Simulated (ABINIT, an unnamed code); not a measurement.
CaC2 (C2/c), treated twice.

```
Ca C
1.0
     3.29783   -2.08129    0.00000
     3.29783    2.08129    0.00000
    -2.19799    0.00000    7.04938
Ca C
2 4
Direct
  0.17452 0.82548 0.75000
  0.82548 0.17452 0.25000
  0.42071 0.13967 0.56012
  0.86033 0.57929 0.93988
  0.13967 0.42071 0.06012
  0.57929 0.86033 0.43988
```

The cell and positions are those that the Materials Project relaxed with its own functionals (PBE, PBE+U or r2SCAN), kept fixed.

The first (ABINIT, G0W0 on PBEsol, norm-conserving files, 4×4×2 mesh, 135 bands, screening to 141.5 eV, Godby-Needs plasmon pole) moved the gap on the mesh from 1.89 eV to 3.79 eV.

Q: What gap does the second give (unnamed code, G0W0 on PBEsol, norm-conserving files, 4×4×2 mesh, 135 bands, screening to 141.5 eV, contour deformation)?

3.77 eV, that is −0.02 eV from the first. These two treatments agree here; that need not hold for other pole counts or grids.

In the G0W0 run levels were corrected at 3 k points alone, so a gap called «on the mesh» is the least over those, and an edge elsewhere would be missed.

The 4×4×2 mesh is coarse for this cell (its supercell is 15 Å along the shortest edge). The RPA ε∞ on it, from the PBEsol start, is 3.53, 3.87 and 3.96; such meshes misread the long-range screening, most where the gap is narrow.

Measured cost of this study's runs, whether or not they are used above (PBEsol, CaC2, 6 atoms), on shared hosts:

| program | run | k-mesh | cutoff | bands | empty bands | screening cutoff | frequencies | hardware | wall time |
| --- | --- | --- | --- | --- | --- | --- | --- | --- | --- |
| unnamed code | G0W0 | 4×4×2 | 1006.8 eV | – | 117 | 141.5 eV | contour deformation | 8 threads of Intel Xeon 6975P-C (Granite Rapids) | 9.6 s |

Each time is that of one step. Some steps read the files of earlier runs, which need not all be listed here.

[Paths, hosts, dates, memory and timing lines, banners, echoed tables and standing remarks are left out of the program output.]

[Logs are printed without paths, hosts, clocks, repeated set-up lines and the standing remarks that a program may print on its own settings, such as how far it seeks lower states.]

[Runs of the session that timed out or met a known fault of the program may be left out.]

[Hosts, paths, dates, database ids (printed as entryN), source tags and the programs' standing remarks are cut or masked in the printed files.]

[G0W0 gaps are taken among the corrected bands and points alone; a level outside them can change the order at an edge.]

[Where the unnamed code stands beside ABINIT at settings called matched, ABINIT's density can come from a denser mesh and the files from another edition; pairs whose starting gaps differed by over 0.03 eV were left out, so agreement reads better than it is.]
